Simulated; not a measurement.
# Magnetic state of NiHO2 from several starts

Aim: find out whether NiHO2 carries moments, and which collinear order costs least.

Main program and level: unnamed code; PBEsol with U = 6 eV on Ni d; plane-wave spin-polarised DFT, collinear, default PAW files, self-consistent single point.

## (1) Set-up

Symmetry: P3m1, No. 156, trigonal system. Conventional cell: a = 2.979 Å, b = 2.979 Å, c = 4.579 Å, α = 90.00°, β = 90.00°, γ = 120.00°. Nearest to Ni lie 6 O at 1.99 to 2.00 Å. Nearest to H lie 1 O at 0.98 Å. O has 3 Ni at 1.99 Å nearest. Nearest to O lie 1 H at 0.98 Å and 3 Ni at 2.00 Å. Farther neighbours and most contacts between anions are not listed.

## (2) Start 1: ferro +

The density is converged from the given moments; the state reached depends on that start.

All moments start parallel, the simplest order.

input.yaml

```yaml
crystal:
  lattice:
    - [2.9785592401, 0.0, 0.0]
    - [-1.4892796201, 2.5795079686, 0.0]
    - [0.0, 0.0, 4.5792495831]
  atoms:
    - { symbol: Ni, position: [0.33333333, 0.66666667, 0.007101], spin: 2.0 }
    - { symbol: H, position: [0.66666667, 0.33333333, 0.443563] }
    - { symbol: O, position: [0.0, 0.0, 0.790532] }
    - { symbol: O, position: [0.66666667, 0.33333333, 0.228834] }
magnetization:
  spin_polarized: true
kpoints:
  mp_grid: { grid: [12, 12, 8] }
hamiltonian:
  xc: pbesol
  hubbard: { sites: [{ species: Ni, l: d, u_eff: 6.0 }] }
scf:
  occupations: { method: fermi_dirac, width: 0.1 }
checkpoint:
  write: ground.run
  compress: false
  write_wavefunctions: false
  write_every: 100000
output:
  write_density: true
  write_potential: true
  elf: true
  volumetric_format: npy
```

Command:

```sh
$ dft run input.yaml --threads 2 --pin off --max-ram 5120MiB --backend cpu --events-out ev --progress --plain --runs-dir out
```

Numbers of over 12 decimals in the logs are rounded to 6 here.

The log of the run:

```text
Ni: projections on atomic orbitals take those of the free atom [Ne] 3s2 3p6 3d8 4s2, of charge +0.00 (hamiltonian.pseudopotentials.projection_atoms); the dataset's partial waves leave at most 1.6e-6 of an orbital's norm unspanned inside its sphere
H: projections on atomic orbitals take those of the free atom 1s1, of charge +0.00 (hamiltonian.pseudopotentials.projection_atoms); the dataset's partial waves leave at most 1.2e-11 of an orbital's norm unspanned inside its sphere
O: projections on atomic orbitals take those of the free atom [He] 2s2 2p4, of charge +0.00 (hamiltonian.pseudopotentials.projection_atoms); the dataset's partial waves leave at most 1.9e-8 of an orbital's norm unspanned inside its sphere
Engine: dft, aarch64-unknown-linux-gnu
Pseudopotentials: kind: paw
Pseudopotential: Ni, paw, valence charge 18, recommended cutoff 420 eV (normal), Ni.paw
Pseudopotential: H, paw, valence charge 1, recommended cutoff 420 eV (normal), H.paw
Pseudopotential: O, paw, valence charge 6, recommended cutoff 420 eV (normal), O.paw
Functional definition: PBEsol
  exchange = pbesol_x
  correlation = pbesol_c
Crystal: 4 atoms, lattice volume = 35.183 Å³
Basis set: ecut = 420 eV, 687 PW (Γ)
Bands: 21, of which v1, the nominal top of the filled ones, is band 16 counted from 1 (15 counted from 0)
Symmetry: 6 space group operations
Space group: P3m1 (ITA 156), of the structure as read, at distance tolerance 3.3e-5 Å
Magnetic group: BNS 156.49 (UNI 1279), of the structure as read, at distance tolerance 3.3e-5 Å
k-points: 131 of 1152 (time reversal used)
Non-local potential: Ni, projectors of the file, l = 0: 3, l = 1: 2, l = 2: 3, l = 3: 1
Non-local potential: H, projectors of the file, l = 0: 2, l = 1: 1
Non-local potential: O, projectors of the file, l = 0: 2, l = 1: 2, l = 2: 1
PAW form: soft (Blöchl's): semilocal exchange-correlation on the pseudo side does not see the compensation charge
PAW frozen core: Ni, regenerated for the run's functional, and the local potential with it (the file was generated under x = pbe(κ = 0.804, μ = 0.219515), c = pbe(β = 0.066725))
PAW frozen core: O, regenerated for the run's functional, and the local potential with it (the file was generated under x = pbe(κ = 0.804, μ = 0.219515), c = pbe(β = 0.066725))
PAW one-centre angular grid: Ni, 590 points (default); XC on 64 Gauss nodes
PAW one-centre angular grid: H, 110 points (default); XC on 64 Gauss nodes
PAW one-centre angular grid: O, 110 points (default); XC on 64 Gauss nodes
Initial density: superposition of atomic densities (chi_scale 0.1, normalization cell, long waves kept (reshape's long-wave potential 0.17 eV rms))
Starting moments: Σ|m| = 2 μB on 1 of 4 sites
Initial wavefunctions: pseudopotential atomic-orbital guess
Functional: x = pbesol(κ = 0.804, μ = 0.123457), c = pbesol(β = 0.046)
SCF iter   1: F=—  HF=-6945.259323 eV  |F-HF|=—  |Δ(HF+E_count)|=         —  Δρ=3.62e-1 (↑1.06e-1 ↓3.62e-1)  dr2=6.47e1  dr2_m=6.22e0  M=0.522 μB ∫|m|=0.531 μB  β_m=0.30  ethr=3.10e-3  ⟨swp⟩=4.9  Hψ=22354  notcnv=0
preconditioner: auto → none  [metal: Δε(μ)=0.005 eV  Ē_g=16.217 eV  σ=0.100 eV  W_gap=0.01  n_scr=8 (ndim 8)  ℏωp=30.0 eV  f_vac=0.018  D(μ)=3.14/eV (n_scr^D=34)  sad-step TF]
SCF iter   2: F=—  HF=-6937.854257 eV  |F-HF|=—  |Δ(HF+E_count)|=    7.41e0  Δρ=7.45e-2 (↑7.45e-2 ↓7.05e-2)  dr2=5.03e0  dr2_m=3.21e-1  M=1.068 μB ∫|m|=1.175 μB  β_m=0.30  ethr=3.10e-3  ⟨swp⟩=3.4  Hψ=15973  notcnv=0
SCF iter   3: F=—  HF=-6937.453656 eV  |F-HF|=—  |Δ(HF+E_count)|=   4.01e-1  Δρ=5.35e-2 (↑5.35e-2 ↓4.93e-2)  dr2=2.15e0  dr2_m=1.76e-1  M=1.007 μB ∫|m|=1.208 μB  β_m=1.00  ethr=3.10e-3  ⟨swp⟩=3.0  Hψ=12977  notcnv=0
SCF iter   4: F=—  HF=-6937.474108 eV  |F-HF|=—  |Δ(HF+E_count)|=   2.05e-2  Δρ=3.52e-2 (↑2.78e-2 ↓3.52e-2)  dr2=5.33e-1  dr2_m=1.87e-2  M=1.000 μB ∫|m|=1.252 μB  β_m=1.00  ethr=3.10e-3  ⟨swp⟩=3.5  Hψ=12693  notcnv=0
SCF iter   5: F=—  HF=-6937.729053 eV  |F-HF|=—  |Δ(HF+E_count)|=   2.55e-1  Δρ=1.60e-2 (↑1.21e-2 ↓1.60e-2)  dr2=5.59e-2  dr2_m=1.29e-2  M=1.000 μB ∫|m|=1.344 μB  β_m=1.00  ethr=1.72e-3  ⟨swp⟩=2.8  Hψ=10857  notcnv=0
SCF iter   6: F=—  HF=-6937.955578 eV  |F-HF|=—  |Δ(HF+E_count)|=   2.27e-1  Δρ=1.45e-2 (↑6.73e-3 ↓1.45e-2)  dr2=9.10e-2  dr2_m=1.37e-2  M=1.000 μB ∫|m|=1.450 μB  β_m=1.00  ethr=1.80e-4  ⟨swp⟩=2.1  Hψ=9830  notcnv=0
SCF iter   7: F=—  HF=-6938.058587 eV  |F-HF|=—  |Δ(HF+E_count)|=   1.03e-1  Δρ=9.31e-3 (↑2.50e-3 ↓9.31e-3)  dr2=3.55e-2  dr2_m=4.95e-3  M=1.000 μB ∫|m|=1.517 μB  β_m=1.00  ethr=1.80e-4  ⟨swp⟩=2.4  Hψ=8642  notcnv=0
SCF iter   8: F=—  HF=-6938.133509 eV  |F-HF|=—  |Δ(HF+E_count)|=   7.49e-2  Δρ=1.13e-2 (↑1.13e-2 ↓7.52e-3)  dr2=9.87e-2  dr2_m=1.57e-3  M=1.000 μB ∫|m|=1.551 μB  β_m=0.30  ethr=1.15e-4  ⟨swp⟩=2.4  Hψ=10393  notcnv=0  defer=38
Mixer restart at iter 8: flushing history
spin-set hold released at iteration 8 (site moments contracting): the magnetisation degrees of freedom join the quasi-Newton model from the next iteration; the mixer history was flushed
SCF iter   9: F=—  HF=-6938.175289 eV  |F-HF|=—  |Δ(HF+E_count)|=   4.18e-2  Δρ=1.38e-2 (↑4.18e-3 ↓1.38e-2)  dr2=8.96e-2  dr2_m=8.04e-3  M=1.000 μB ∫|m|=1.621 μB  β_m=0.28  ethr=1.15e-4  ⟨swp⟩=2.1  Hψ=10852  notcnv=0  defer=40
[...]
SCF iter  13: F=—  HF=-6938.244295 eV  |F-HF|=—  |Δ(HF+E_count)|=   2.46e-2  Δρ=2.39e-3 (↑2.39e-3 ↓1.85e-3)  dr2=1.75e-4  dr2_m=1.40e-3  M=1.000 μB ∫|m|=1.811 μB  β_m=0.47  ethr=1.91e-7  ⟨swp⟩=3.0  Hψ=11804  notcnv=0  defer=123
SCF iter  14: F=—  HF=-6938.248000 eV  |F-HF|=—  |Δ(HF+E_count)|=   3.71e-3  Δρ=3.52e-4 (↑3.52e-4 ↓3.49e-4)  dr2=8.02e-5  dr2_m=1.86e-5  M=1.000 μB ∫|m|=1.866 μB  β_m=0.57  ethr=1.91e-7  ⟨swp⟩=2.6  Hψ=10919  notcnv=0  defer=128
SCF iter  15: F=—  HF=-6938.248003 eV  |F-HF|=—  |Δ(HF+E_count)|=   2.88e-6  Δρ=2.07e-4 (↑1.37e-4 ↓2.07e-4)  dr2=1.00e-5  dr2_m=6.28e-6  M=1.000 μB ∫|m|=1.866 μB  β_m=0.77  ethr=1.91e-7  ⟨swp⟩=1.5  Hψ=6696  notcnv=0  defer=129
SCF iter  16: F=—  HF=-6938.248011 eV  |F-HF|=—  |Δ(HF+E_count)|=   7.87e-6  Δρ=1.05e-4 (↑3.58e-5 ↓1.05e-4)  dr2=2.41e-6  dr2_m=1.20e-6  M=1.000 μB ∫|m|=1.866 μB  β_m=0.88  ethr=3.24e-8  ⟨swp⟩=2.0  Hψ=7906  notcnv=0  defer=129
SCF iter  17: F=—  HF=-6938.248014 eV  |F-HF|=—  |Δ(HF+E_count)|=   3.39e-6  Δρ=4.68e-5 (↑3.64e-5 ↓4.68e-5)  dr2=1.17e-6  dr2_m=2.19e-7  M=1.000 μB ∫|m|=1.867 μB  β_m=0.91  ethr=7.76e-9  ⟨swp⟩=2.0  Hψ=7948  notcnv=0  defer=129
SCF iter  18: F=—  HF=-6938.248015 eV  |F-HF|=—  |Δ(HF+E_count)|=   6.92e-7  Δρ=4.55e-5 (↑2.57e-5 ↓4.55e-5)  dr2=8.65e-7  dr2_m=1.10e-7  M=1.000 μB ∫|m|=1.867 μB  β_m=0.83  ethr=3.79e-9  ⟨swp⟩=2.0  Hψ=9219  notcnv=0  defer=129
SCF iter  19: F=—  HF=-6938.248015 eV  |F-HF|=—  |Δ(HF+E_count)|=   6.71e-8  Δρ=3.16e-5 (↑3.16e-5 ↓2.69e-5)  dr2=9.08e-7  dr2_m=2.33e-8  M=1.000 μB ∫|m|=1.867 μB  β_m=0.68  ethr=2.79e-9  ⟨swp⟩=2.0  Hψ=9159  notcnv=0  defer=129
SCF iter  20: F=—  HF=-6938.248015 eV  |F-HF|=—  |Δ(HF+E_count)|=   8.97e-8  Δρ=1.48e-5 (↑1.44e-5 ↓1.48e-5)  dr2=2.18e-7  dr2_m=8.03e-9  M=1.000 μB ∫|m|=1.867 μB  β_m=0.79  ethr=2.79e-9  ⟨swp⟩=1.0  Hψ=5355  notcnv=0  defer=129
SCF iter  21: F=—  HF=-6938.248015 eV  |F-HF|=—  |Δ(HF+E_count)|=   1.13e-9  Δρ=1.07e-5 (↑1.07e-5 ↓6.59e-6)  dr2=1.22e-7  dr2_m=2.43e-9  M=1.000 μB ∫|m|=1.867 μB  β_m=0.51  ethr=3.23e-10  ⟨swp⟩=4.2  Hψ=14360  notcnv=0
SCF iter  22: F=-6938.248015 eV  HF=-6938.248015 eV  |F-HF|=7.09e-9  |Δ(HF+E_count)|=   1.66e-8  Δρ=2.30e-6 (↑2.30e-6 ↓2.19e-6)  dr2=7.67e-9  dr2_m=5.39e-11  M=1.000 μB ∫|m|=1.867 μB  ethr=3.23e-10  ⟨swp⟩=2.1  Hψ=9308  notcnv=0
SCF 1 converged in 22 iterations: F = -6938.248015 eV  dr2 = 7.67e-9
  greatest PAW one-centre occupation: 1.001 electrons in one spin orbital (limit 2), on the Ni atom at site 0 (counted from 0), in its partial waves of l = 1
SCF converged after 22 iterations
Magnetization: 1.0000 μB (16.0000 up, 15.0000 down)
Absolute magnetization: 1.8671 μB (∫|ρ↑−ρ↓|, with the PAW one-centre terms)
Spin contamination: 0.3665 ħ² per cell (⟨S²⟩ above its minimum at these occupations)
Per-site moments (μB) at R_I (Å): [(1.352027, 0.818871), (0.00279192, 0.405610), (-0.340651, 0.818871), (-0.010631, 0.405610)]
Free energy (F): -6938.248015 eV
Harris-Foulkes:  -6938.248015 eV  (|F-HF|=7.09e-9)
Internal energy: -6938.202844 eV  (E = F + TS)
E sigma→0 (E₀):  -6938.225429 eV
Entropy (-TS):   -0.045171 eV (-11.293 meV/atom)
Fermi energy:    6.847921 eV
--- Per-component energies (eV) ---
  E_band       = -520.706017
  E_kinetic    = 634.319469
  E_local      = -5803.786196  (includes V_loc(G=0)·N_el)
  E_nonlocal   = 735.196770
  E_hartree    = 2412.299712
  E_xc         = -235.054334
  E_vxc        = -302.560784  (∫ρ·V_xc dr)
  E_hubbard    = 1.588484  (on-site DFT+U / exact-exchange correction)
  E_vhub       = -21.476172  (the Hubbard potential's part of the band-sum identity)
  E_paw        = -1896.127131  (= ΣΔE_a)
  E_vpaw       = -587.002698  (= ΣTr[D̂ρ^β])
  E_aug_tail   = 0.004416  (compensation charges beyond the density's cutoff)
  E_ewald      = -2786.911898
  E_core_change = 0.267865  (= ΣΔE_core)
  E_smearing   = -0.045171  (= −TS)
  E_closure    = -0.000000  (closes the sum)
  Σ components = -6938.248015   (vs F -6938.248015, Δ=0.00e0)
--- Band table (eV; the first three rows and the last of 262) ---
  k-point 0 ↑: bands = [... 12 lower, 5.6449, 5.6449, 5.9770, 7.4808, 7.4808, 11.4876, 15.4270, 19.1631, ... 1 higher]
  k-point 1 ↑: bands = [... 12 lower, 5.6320, 5.6320, 5.8404, 7.4959, 7.4959, 11.7505, 15.4383, 18.9667, ... 1 higher]
  k-point 2 ↑: bands = [... 12 lower, 5.5438, 5.6010, 5.6010, 7.5312, 7.5312, 12.4257, 15.3899, 18.5353, ... 1 higher]
  k-point 130 ↓: bands = [... 12 lower, 4.2780, 4.4694, 5.1964, 10.1500, 10.2100, 16.4076, 17.7492, 18.8872, ... 1 higher]
Occupation matrices written to <dir>
```

Run time: 23 s. Hardware: 2 threads of Arm Neoverse V1, shared host; peak memory 0.49 GiB.

Site moment by atom:

```csv
atom,site moment (μB)
Ni1,1.35
H2,0.00
O3,-0.34
O4,-0.01
```

The run ends ferromagnetic, with moments up to 1.35 μB.

Spin density in the ac plane at fractional y = 0.333, with atoms of H and O within 0.2 Å of it.

Values in units of 1e-2 e/Å³, 21 rows by 15 columns, each cell a mean:
```
 1.2  3.6  6.5  6.7  2.3  1.0 -0.2 -0.1  0.2  0.0  0.0  0.0  0.0  0.1  0.3
 0.4  2.0  3.8  3.7  1.4  0.2 -0.1 -0.1  0.1  0.1  0.2  0.1  0.1 -0.1 -0.1
-0.8 -0.8 -0.5 -0.6 -0.8 -0.8 -0.5 -0.1  0.1  0.1  0.2  0.1  0.1 -0.2 -0.5
-1.5 -2.5 -3.4 -3.3 -2.6 -1.5 -0.7 -0.2  0.1  0.2  0.2  0.2  0.1 -0.2 -0.7
-1.5 -2.6 -3.4 -3.4 -2.6 -1.5 -0.6 -0.1  0.1  0.2  0.2  0.2  0.1 -0.1 -0.7
-1.0 -1.8 -2.3 -2.4 -1.8 -1.0 -0.4  0.0  0.2  0.2  0.3  0.2  0.1 -0.1 -0.5
-0.5 -0.9 -1.2 -1.1 -0.9 -0.5 -0.2  0.0  0.2  0.3  0.3  0.3  0.2  0.1 -0.2
-0.2 -0.3 -0.4 -0.4 -0.3 -0.1  0.0  0.2  0.3  0.3  0.4  0.3  0.3  0.2  0.0
 0.1  0.0 -0.1 -0.1  0.0  0.1  0.2  0.3  0.3  0.5  0.5  0.5  0.4  0.3  0.2
 0.1  0.1  0.1  0.1  0.1  0.2  0.2  0.3  0.5  0.7  0.9  0.7  0.6  0.3  0.2
 0.2  0.1  0.1  0.1  0.2  0.2  0.2  0.4  0.6  1.3  1.6  1.3  0.6  0.4  0.2
 0.1  0.1  0.1  0.1  0.1  0.1  0.2  0.2  0.6  1.1  1.7  1.1  0.6  0.2  0.2
 0.1  0.1  0.1  0.1  0.1  0.1  0.0  0.0 -0.1  0.3  0.5  0.3 -0.1 -0.1  0.0
-0.1  0.0  0.1  0.1  0.0 -0.1 -0.3 -0.8 -1.4 -1.3 -0.7 -1.3 -1.4 -0.8 -0.4
-0.3 -0.1  0.0  0.0 -0.1 -0.3 -0.9 -1.9 -4.1 -4.4 -2.8 -4.4 -4.1 -1.9 -0.9
-0.5 -0.1  0.1  0.0 -0.1 -0.5 -1.3 -2.8 -5.9 -5.5 -2.1 -5.5 -6.0 -2.8 -1.4
-0.4  0.1  0.2  0.2  0.1 -0.4 -1.3 -2.5 -3.2  1.7  7.7  1.7 -3.2 -2.5 -1.4
 0.2  0.5  0.1  0.2  0.4  0.2 -0.8 -1.4 -0.3  5.1  9.7  5.1 -0.3 -1.3 -0.8
 1.0  0.9 -0.2 -0.2  1.0  1.0  0.8 -0.5  0.1  2.4  3.9  2.3  0.1 -0.5  0.1
 1.4  1.4  0.0 -0.1  1.7  1.4  1.7  0.1 -0.2  0.5  0.8  0.5  0.0  0.0  0.6
 1.4  2.7  3.5  3.6  2.3  1.5  0.7  0.0  0.0  0.0  0.1  0.0  0.0  0.1  0.6
```
Columns run along a (3.0 Å), rows up along c (4.6 Å). Atoms in or near the plane, at fractional coordinates: H at (0.67, 0.44), O at (0.67, 0.23).

Valence density in the ac plane at fractional y = 0.333, with atoms of H and O within 0.2 Å of it. It is the smooth field of the valence electrons, not physical close to the nuclei.

Values in e/Å³, 21 rows by 15 columns, each cell a mean:
```
0.4 0.5 0.6 0.6 0.5 0.4 0.2 0.2 0.1 0.1 0.1 0.1 0.1 0.2 0.3
0.4 0.5 0.6 0.6 0.5 0.4 0.2 0.2 0.1 0.1 0.1 0.1 0.1 0.2 0.2
0.4 0.5 0.6 0.6 0.5 0.4 0.2 0.1 0.1 0.1 0.1 0.1 0.1 0.1 0.2
0.4 0.5 0.6 0.6 0.5 0.3 0.2 0.1 0.1 0.1 0.1 0.1 0.1 0.1 0.2
0.3 0.4 0.5 0.5 0.4 0.3 0.2 0.1 0.1 0.1 0.0 0.1 0.1 0.1 0.2
0.2 0.3 0.4 0.4 0.3 0.2 0.1 0.1 0.1 0.0 0.0 0.0 0.1 0.1 0.1
0.2 0.2 0.2 0.2 0.2 0.2 0.1 0.1 0.1 0.0 0.0 0.0 0.1 0.1 0.1
0.1 0.1 0.1 0.1 0.1 0.1 0.1 0.1 0.1 0.1 0.1 0.1 0.1 0.1 0.1
0.1 0.1 0.1 0.1 0.1 0.1 0.1 0.1 0.1 0.1 0.1 0.1 0.1 0.1 0.1
0.1 0.0 0.0 0.0 0.0 0.0 0.1 0.1 0.2 0.3 0.4 0.3 0.2 0.1 0.1
0.1 0.0 0.0 0.0 0.0 0.1 0.1 0.2 0.4 0.8 1.2 0.8 0.4 0.2 0.1
0.1 0.0 0.0 0.0 0.0 0.1 0.1 0.3 0.7 1.5 2.0 1.5 0.7 0.3 0.1
0.1 0.1 0.0 0.0 0.1 0.1 0.2 0.5 1.1 2.0 2.5 2.0 1.1 0.5 0.2
0.2 0.1 0.1 0.1 0.1 0.2 0.4 0.9 1.9 3.2 3.9 3.2 1.9 0.9 0.4
0.3 0.1 0.1 0.1 0.1 0.3 0.6 1.4 3.2 5.2 5.9 5.2 3.2 1.4 0.6
0.3 0.2 0.1 0.1 0.2 0.3 0.7 1.9 4.3 6.6 7.3 6.6 4.3 1.8 0.7
0.4 0.2 0.2 0.2 0.2 0.4 0.7 1.8 4.0 6.2 6.8 6.2 4.0 1.8 0.7
0.4 0.3 0.3 0.3 0.3 0.4 0.6 1.2 2.5 3.9 4.5 3.9 2.5 1.2 0.6
0.3 0.4 0.4 0.4 0.4 0.3 0.4 0.7 1.2 1.7 2.0 1.7 1.2 0.7 0.4
0.4 0.5 0.6 0.6 0.5 0.4 0.3 0.4 0.5 0.6 0.7 0.6 0.5 0.4 0.3
0.4 0.5 0.7 0.7 0.6 0.4 0.3 0.2 0.2 0.3 0.3 0.3 0.2 0.2 0.3
```
Columns run along a (3.0 Å), rows up along c (4.6 Å). Atoms in or near the plane, at fractional coordinates: H at (0.67, 0.44), O at (0.67, 0.23).

ELF in the ac plane at fractional y = 0.333, with atoms of H and O within 0.2 Å of it. It is the smooth field of the valence electrons, not physical close to the nuclei.

Ten even steps from '_' (0.01) to '@' (0.99):
```
............__________________
..............______________..
::--------::..______________..
--==++++==--::..__________..::
==++****++==::..__________..::
==++****++==::..__________..::
--++++++++--::______________::
::========::..______________..
..::----::..__________________
____....________..--==--..____
______________..++%%@@%%++..__
____________..==%%@@@@@@%%==..
____________::**%%@@@@@@%%**::
..________..==**%%@@@@@@%%**==
::________::++**%%%%@@%%%%**++
--..____..--**####******####**
==..____..==##%%##==::==##%%##
==..____..==##%%##==::==##%%##
--..____..--##%%%%**++**%%%%##
..__....__..==##%%######%%##==
__........__::++##########++::
__........__..::--++++++--::__
............____..........____
```
Columns run along a (3.0 Å), rows up along c (4.6 Å). Atoms in or near the plane, at fractional coordinates: H at (0.67, 0.44), O at (0.67, 0.23).

(Part 1 of 2 ends here.)

[Logs and program files are shortened in this print: banners, set-up blocks, solver, clock and traceback lines can be left out without a mark of their own.]

[Logs are printed without paths, hosts, clocks, repeated set-up lines and the standing remarks that a program may print on its own settings, such as how far it seeks lower states.]

[Hosts, paths, dates, database ids (printed as entryN), source tags and the programs' standing remarks are cut or masked in the printed files.]

[Where a cell is said to come from a database of computed structures, the database is the Materials Project.]
